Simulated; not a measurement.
# ZnF2 (P4_2/mnm): Cl_F, q = −1, part 2 of 3

Aim: the structure, spin and electronic states of Cl_F in ZnF2 (P4_2/mnm) with charge −1. The model is a cell of 72 host atoms with 1 F taken out and 1 Cl put in.

Plane-wave PAW DFT, PBEsol; relaxation and single points of a defect supercell at fixed charge in a uniform background.

So far: The starting structure; Relaxing the atoms, PBEsol.

## Step 3: Single point

Level of this step: plane-wave PAW DFT, PBEsol; single point of a charged defect supercell on the structure relaxed with PBEsol.

The relaxed structure is kept and the sampling changed to a 2×2×2 shifted mesh. This run also reports how far each state near the gap is spread, and the spin density at the nuclei.

The sampling is now a 2×2×2 shifted mesh.

Input file qm1_M1.point/input.yaml:

```yaml
crystal:
  checkpoint: "../qm1_M1.relax.run"
  host: checkpoint
total_charge: -1
basis:
  ecutwfc: 420
  xc_grid: 2
hamiltonian:
  xc: pbesol
kpoints:
  mp_grid: { grid: [2, 2, 2], shift: [0.5, 0.5, 0.5] }
magnetization:
  spin_polarized: true
  initial_magnetization: 1
  spin_locking: { lock_magnetization: hard }
scf:
  occupations: { method: fermi_dirac, width: 0.01 }
  max_iter: 100
output:
  forces: true
  eigenvalues: true
  charged_corrections:
    epsilon: [2.57, 2.57, 2.68]
    static_epsilon: [8.79, 8.79, 6.75]
    defect_position: [0.401918, 0.598082, 0.5]
  eigenstates: { localisation: true }
  populations: true
  efg: {}
  band_densities: [{ bands: [v1, v1] }, { bands: [c1, c1] }]
  write_density: true
  write_potential: true
  volumetric_format: npy
checkpoint:
  read: "../qm1_M1.relax.run"
  write: "../qm1_M1.point.run"
  compress: false
  write_wavefunctions: false
  write_every: 100000
```

Started as:

```sh
$ dft run input.yaml --threads 4 --pin off --max-ram 7536MiB --backend cpu --events-out ev --progress --plain --runs-dir out
```

Numbers of over 12 decimals in the logs are rounded to 6 here.

Output:

```text
[...]
crystal.checkpoint: the structure is that of <dir>, a `relax` run, at its step 5: its result, under pbesol at a charge of -1 e; 72 atoms read, 0 with a starting moment; crystal.structure_sha256 for this input is
[...]
Crystal: 72 atoms, lattice volume = 835.407 Å³
Basis set: ecut = 420 eV, 16327 PW (Γ), exchange–correlation on 128×128×128 points (8 copies of the dense FFT grid, shifted against one another)
Bands: 385, of which v1, the nominal top of the filled ones, is band 313 counted from 1 (312 counted from 0)
Symmetry: 1 space group operations
[...]
k-points: 4 of 8 (time reversal used)
[...]
Stability of the state it starts from, as read at its close in the collinear treatment: not read negative (Ritz values of 1 − χ₀K, real part plus size of imaginary part, from 1.0 to 1.5, by its mixing steps under no symmetry); [...]
Starting moments: Σ|m| = 1 μB on 72 of 72 sites; this step starts from the density that it was given
[...]
iter 1 solved again at ethr=1.22e-7 eV; its pass at ethr=3.10e-3 eV (dr2=7.63e-4 eV) is discarded
[...]
SCF iter   7: F=-117446.770152 eV  HF=-117446.770152 eV  |F-HF|=6.98e-10  |Δ(HF+E_count)|=   1.94e-9  Δρ=3.96e-7 (↑3.08e-7 ↓3.96e-7)  dr2=3.76e-9  dr2_m=2.59e-10  M=1.000 μB ∫|m|=1.064 μB  ethr=3.56e-12  ⟨swp⟩=6.0  Hψ=15228  notcnv=0
SCF 1 converged in 7 iterations: F = -117446.770152 eV  dr2 = 3.76e-9
[...]
SCF converged after 7 iterations
[...]
Magnetization: 1.0000 μB (313.0000 up, 312.0000 down)
Absolute magnetization: 1.0278 μB (∫|ρ↑−ρ↓|, with the PAW one-centre terms)
[...]
Per-site moments (μB) at R_I (Å): [(0.00662414, 0.832853), (0.00669256, 0.828488), (0.00352658, 0.833140), [... 69 left out ...]
Free energy (F): -117446.770152 eV
[...]
Internal energy: -117446.770152 eV  (E = F + TS)
E sigma→0 (E₀):  -117446.770152 eV
Fermi energy:    7.885550 (↑ 8.517528, ↓ 5.908075) eV
[...]
--- Forces (eV/Å), atoms counted from 1 ---
  atom   1  Zn     0.00066345     0.00117741    -0.00142207
  atom   2  Zn     0.00072627    -0.00079855     0.00015642
  [... 6 atoms left out ...]
  atom   9  F     -0.00206432    -0.00336778    -0.00588316
  [... 5 atoms left out ...]
  atom  15  F      0.00065775    -0.00092555    -0.00894764
  [... 9 atoms left out ...]
  atom  25  Zn     0.00136837    -0.00168014     0.00086983
  [... 2 atoms left out ...]
  atom  28  Cl     0.00037543    -0.00178208     0.00196507
  atom  29  F      0.00406420     0.00506252     0.01029981
  [... 18 atoms left out ...]
  atom  48  F     -0.00101626     0.00143856     0.00013715
  [... 13 atoms left out ...]
  atom  62  Zn    -0.00235396    -0.00060960    -0.00270479
  [... 2 atoms left out ...]
  atom  65  F     -0.00144562     0.00064405     0.00815448
  [... 2 atoms left out ...]
  atom  68  Zn    -0.00160239     0.00251963     0.00168004
  [... 2 atoms left out ...]
  atom  71  F      0.00241458     0.00194790     0.00709324
  [... 1 atom left out ...]
  max |Σ_I F_I| component: 3.09e-6 eV/Å
--- PAW observables at the nuclei: V_zz in 10²¹ V/m², potentials from the cell's mean, atoms counted from 1 ---
  [... 16 lines on atoms farther from the defect left out ...]
  atom   9  F  V_zz =    -9.029241   η = 0.3725   by run symmetry: allowed
            electrostatic potential = -737.213246 V   contact ρ = 3110.118628 e/Å³   contact ρ_s (e/Å³): all electrons +0.404608, valence +0.427475
  [... 10 lines on atoms farther from the defect left out ...]
  atom  15  F  V_zz =    -9.028362   η = 0.3702   by run symmetry: allowed
[...]
atom  25  Zn V_zz =    -4.353556   η = 0.7139   by run symmetry: allowed
[...]
atom  28  Cl V_zz =   -12.934286   η = 0.5657   by run symmetry: allowed
[...]
atom  29  F  V_zz =    -9.095693   η = 0.4472   by run symmetry: allowed
[...]
atom  48  F  V_zz =    -9.023584   η = 0.1544   by run symmetry: allowed
[...]
atom  62  Zn V_zz =    -2.780664   η = 0.9873   by run symmetry: allowed
[...]
atom  65  F  V_zz =    -9.023882   η = 0.3653   by run symmetry: allowed
[...]
atom  68  Zn V_zz =    -2.771307   η = 0.9866   by run symmetry: allowed
[...]
atom  71  F  V_zz =    -9.024661   η = 0.3677   by run symmetry: allowed
[...]
F Makov-Payne    = n/a  (the rows are of the electrons' constant alone; dft place-levels tells what screens the charge)
[...]
--- Band table (eV; the first three rows and the last of 8) ---
[...]
[... further k-points left out ...]
--- Löwdin populations: 72 sites ---
  site symbol       q [e]    m [muB]
     0     Zn     10.4941     0.0314
     1     Zn     10.4929     0.0323
  [... 6 atoms left out ...]
     8      F      7.7109     0.0043
  [... 5 atoms left out ...]
    14      F      7.7108     0.0043
  [... 9 atoms left out ...]
    24     Zn     10.5193     0.0278
  [... 2 atoms left out ...]
    27     Cl      7.5498     0.0097
    28      F      7.7113     0.0042
  [... 18 atoms left out ...]
    47      F      7.7101     0.0041
  [... 13 atoms left out ...]
    61     Zn     10.5182     0.0273
  [... 2 atoms left out ...]
    64      F      7.7108     0.0043
  [... 2 atoms left out ...]
    67     Zn     10.5182     0.0273
  [... 2 atoms left out ...]
    70      F      7.7108     0.0043
  [... 1 atom left out ...]
  spilling = 0.005083 (of n_electrons = 625.000000)
--- Band densities, each state counted as filled ---
  window                                       electrons  max residual (eV)  cut levels
  bands: [v1, v1]                    1.000000 + 1.000000             6.9e-5           0
  bands: [c1, c1]                    1.000000 + 1.000000             8.3e-5           0
```

It took 5 min on 4 threads of Arm Neoverse V1, shared host; peak memory 6 GiB.

Under PBEsol at a 2×2×2 shifted mesh the largest force component on this structure is 0.01 eV/Å.

From eigenstates.tsv, first k-point; energies on the run's zero. The participation number counts the atoms that a state is spread over, of 72; bands count from 0.

```csv
spin,band,energy (eV),occupation,participation,largest share on,share
down,306,3.580,1.00,24.9,Cl28,0.16
down,307,3.614,1.00,33.7,Zn37,0.06
down,308,3.677,1.00,52.8,Zn43,0.04
down,309,3.685,1.00,36.7,Cl28,0.10
down,310,3.737,1.00,17.7,Cl28,0.19
down,311,3.918,1.00,14.1,Cl28,0.19
down,312,7.900,0.00,69.5,Zn61,0.02
down,313,9.230,0.00,60.6,Zn56,0.03
down,314,9.242,0.00,64.0,Zn26,0.03
down,315,9.332,0.00,64.9,Zn67,0.03
down,316,10.105,0.00,66.2,Zn61,0.02
up,307,3.608,1.00,33.7,Zn37,0.06
up,308,3.671,1.00,52.1,Cl28,0.04
up,309,3.679,1.00,38.4,Cl28,0.09
up,310,3.730,1.00,18.0,Cl28,0.18
up,311,3.912,1.00,14.1,Cl28,0.19
up,312,7.858,1.00,69.6,Zn61,0.02
up,313,9.191,0.00,60.8,Zn56,0.03
up,314,9.203,0.00,64.2,Zn26,0.03
up,315,9.294,0.00,65.0,Zn2,0.03
up,316,10.067,0.00,66.2,Zn61,0.02
up,317,10.223,0.00,65.3,Zn62,0.03
```

Under PBEsol at the first k-point of a 2×2×2 shifted mesh, the highest filled state is spin up, spread over 70 of 72 atoms, and the lowest empty one, 0.04 eV above it, is spin down, spread over 70 of 72 atoms.

Löwdin populations of the atoms near the centre, and their excess over far atoms of the same element, which can also hold differences between inequivalent host sites (the log counts sites from 0):

```csv
atom,distance from the centre (Å),electrons,excess
Cl28,0.08,7.550,-
Zn62,2.22,10.518,0.024
Zn68,2.22,10.518,0.024
Zn25,2.30,10.519,0.026
F48,2.71,7.710,0.001
F9,2.94,7.711,0.002
F15,2.95,7.711,0.002
F65,2.96,7.711,0.001
```

The atoms' spheres hold 0.34 of the 1 μB, none over 0.01 μB.

Contact couplings A = (2/3) μ0 ge μB gN μN ρs / (2S h), for each element's most abundant magnetic isotope:

```csv
atom,isotope,distance from the centre (Å),contact spin density (e/Å³),A (MHz)
F54,19F,4.18,0.495,308.7
F42,19F,4.17,0.495,308.7
F30,19F,4.20,0.492,306.9
F40,19F,7.37,0.482,300.4
F52,19F,7.37,0.482,300.4
F46,19F,6.64,0.475,296.4
F47,19F,5.10,0.464,289.5
F53,19F,5.10,0.464,289.3
F51,19F,5.10,0.464,289.3
F45,19F,5.09,0.464,289.2
```

Spin density in the ab plane at fractional z = 0.500, through the centre, with atoms of Zn and F and Cl within 0.45 Å of it.

Ten even steps from '_' (-0.78 × 1e-2 e/Å³) to '@' (1.20 × 1e-2 e/Å³), each cell a mean:
```
========--========================--================
==**@@**====================++@@##==================
--++##++====++++==========--++##**==================
==--======++++++++========--========++++++++========
========++--::==++================++++====++++======
======++++::__==++==============++++==__..++++======
======++++====++++======----====++++==::--++++======
========++++++++======++==--======++++++++++====----
====================++**++==========++++++====++++==
==================++++++++==================++@@@@==
==============--==****++==================--==++++==
==============--============================----====
========--======------============--================
==++%%**======================****==================
--++@@**======================%%@@++================
==========++++++++============++++====++++++========
========++++====++++==========--====++====++++======
======++++==__..++++==============++==__..++++======
======++++==::--++++==============++==::--++++======
========++++++++++====----========++++++++++====----
==========++++++====++++============++++++====**++==
==================++@@@@====================++@@##==
================--==++++==================--==++====
==================----========================--====
```
Columns run along a (9.4 Å), rows up along b (9.4 Å). Atoms in or near the plane, at fractional coordinates: Zn at (0.25, 0.25), F at (0.40, 0.10), F at (0.10, 0.41), Zn at (0.23, 0.77), Cl at (0.40, 0.61), F at (0.09, 0.91), Zn at (0.75, 0.25), F at (0.90, 0.10), F at (0.61, 0.39), Zn at (0.75, 0.75), F at (0.90, 0.60), F at (0.60, 0.90).

Valence density in the ab plane at fractional z = 0.500, through the centre, with atoms of Zn and F and Cl within 0.45 Å of it. It is the smooth field of the valence electrons, not physical close to the nuclei.

Values in e/Å³, 13 rows by 16 columns, each cell a mean:
```
 1  6  2  0  0  0  0  0  1  4  2  0  0  0  0  0
 1  6  2  0  0  0  0  0  1  8  3  0  0  0  0  0
 0  0  1 13  7  0  0  0  0  1  0  4  7  0  0  0
 0  0  0  6  4  1  1  0  0  0  0  7 13  1  0  0
 0  0  0  0  0  1  1  1  0  0  0  0  0  1  5  2
 0  0  0  0  0  1  1  1  0  0  0  0  0  1  7  2
 0  1  1  0  0  0  0  0  0  1  0  0  0  0  0  0
 1  8  5  0  0  0  0  0  1  7  5  0  0  0  0  0
 0  2  1  1  1  0  0  0  0  3  2  1  1  0  0  0
 0  0  0  8 18  1  0  0  0  0  0  7 18  1  0  0
 0  0  0  1  2  1  1  1  0  0  0  1  3  1  1  1
 0  0  0  0  0  2  9  3  0  0  0  0  0  2  9  3
 0  0  0  0  0  0  2  1  0  0  0  0  0  0  2  1
```
Columns run along a (9.4 Å), rows up along b (9.4 Å). Atoms in or near the plane, at fractional coordinates: Zn at (0.25, 0.25), F at (0.40, 0.10), F at (0.10, 0.41), Zn at (0.23, 0.77), Cl at (0.40, 0.61), F at (0.09, 0.91), Zn at (0.75, 0.25), F at (0.90, 0.10), F at (0.61, 0.39), Zn at (0.75, 0.75), F at (0.90, 0.60), F at (0.60, 0.90).

Electrostatic potential energy in the ab plane at fractional z = 0.500, through the centre, with atoms of Zn and F and Cl within 0.45 Å of it. With pseudopotentials it is smooth inside the atoms' cores, unlike the true potential.

Values in eV, 13 rows by 16 columns, each cell a mean:
```
 -3 -28  -6  10  10  11  10   9   4 -18  -4  11  11  11  10   9
 -1 -27 -10  -3   0   8  10  10   0 -32 -17   6   4   8  10  10
 11   8  -9 -32 -28  -1   9  11  11   6   1 -22 -26  -5   9  11
 11   9  -5 -26 -22  -1   2   8  11  10   0 -27 -32  -9   8  11
 11  10   8   5   4 -18 -35 -19   8  10   8   1  -2  -2 -23  -4
  9  10  11  11   8 -16 -35 -20   6  10  10  10  10  -2 -30 -11
  8   0   6  11  11   8   3   6   8   5   8  11  11  11   9   8
  1 -35 -24   9   9  10  10  10   3 -33 -24   9   9  10  10  10
 10  -7  -4  -7 -11   2   9  11   9 -12  -9  -5  -9   3   9  11
 11  10  -1 -30 -35 -12   8  11  11  10   0 -29 -35 -13   8  11
 11  10   5 -13 -18  -2  -2   7  11  10   5 -14 -19  -4  -3   7
 10  10  10   8   8  -6 -36 -16  10  10  10   8   7  -8 -37 -14
  8   9  11  11  11   8  -7   2   8   9  11  11  11   8  -7   3
```
Columns run along a (9.4 Å; values clipped at the 3rd and 97th percentile), rows up along b (9.4 Å). Atoms in or near the plane, at fractional coordinates: Zn at (0.25, 0.25), F at (0.40, 0.10), F at (0.10, 0.41), Zn at (0.23, 0.77), Cl at (0.40, 0.61), F at (0.09, 0.91), Zn at (0.75, 0.25), F at (0.90, 0.10), F at (0.61, 0.39), Zn at (0.75, 0.75), F at (0.90, 0.60), F at (0.60, 0.90).

(Part 2 of 3 ends here.)

[Logs are printed without paths, hosts, clocks, repeated set-up lines and the standing remarks that a program may print on its own settings, such as how far it seeks lower states.]

[Hosts, paths, dates, database ids (printed as entryN), source tags and the programs' standing remarks are cut or masked in the printed files.]

[A defect's name tells the site on which it was built; relaxed atoms can leave that site.]

[For some hosts the program warned that the k-mesh of the response run may be too coarse for force constants and the static dielectric constant; such warnings are not shown here.]
